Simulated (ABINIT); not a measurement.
Planning a run of ABINIT 10.8.3 on PtSeS (P3m1). The input:

```
acell 3*1.0 Angstrom
rprim 
  3.682483399834 -0.000000000008 0.000000000000
  -1.841241699910 3.189124173275 0.000000000000
  0.000000000000 0.000000000000 5.426380000000
ntypat 3
znucl 78 34 16
natom 3
typat 1 2 3
xred 
  0.333333333333 0.666666666667 0.008069000000
  -0.000000000000 0.000000000000 0.761670000000
  0.666666666667 0.333333333333 0.230261000000
pp_dirpath "pseudos"
pseudos "Pt.upf, Se.upf, S.upf"
ecut 48
ngkpt 3 3 2
nshiftk 1
shiftk 0 0 0
kptopt 1
chksymbreak 0
iscf -2
irdden 1
istwfk *1
nband 59
nbdbuf 4
tolwfr 1e-09
nstep 60
prtvol 0
indata_prefix "in"
outdata_prefix "out"
tmpdata_prefix "tmp"
```

```sh
OMP_NUM_THREADS=1 mpirun -n 6 abinit run.abi > log
```

Question: Estimate wall time and host memory on 6 MPI ranks of Arm Neoverse N1, shared host.

It took 27 s; on shared hardware allow 14 s to 55 s. Peak host memory was 0.47 GiB.

[Paths, hosts, dates, memory and timing lines, banners, echoed tables and standing remarks are left out of the program output.]

[Logs are printed without paths, hosts, clocks, repeated set-up lines and the standing remarks that a program may print on its own settings, such as how far it seeks lower states.]

[Runs of the session that timed out or met a known fault of the program may be left out.]

[Hosts, paths, dates, database ids (printed as entryN), source tags and the programs' standing remarks are cut or masked in the printed files.]

[G0W0 gaps are taken among the corrected bands and points alone; a level outside them can change the order at an edge.]

[Where the unnamed code stands beside ABINIT at settings called matched, ABINIT's density can come from a denser mesh and the files from another edition; pairs whose starting gaps differed by over 0.03 eV were left out, so agreement reads better than it is.]
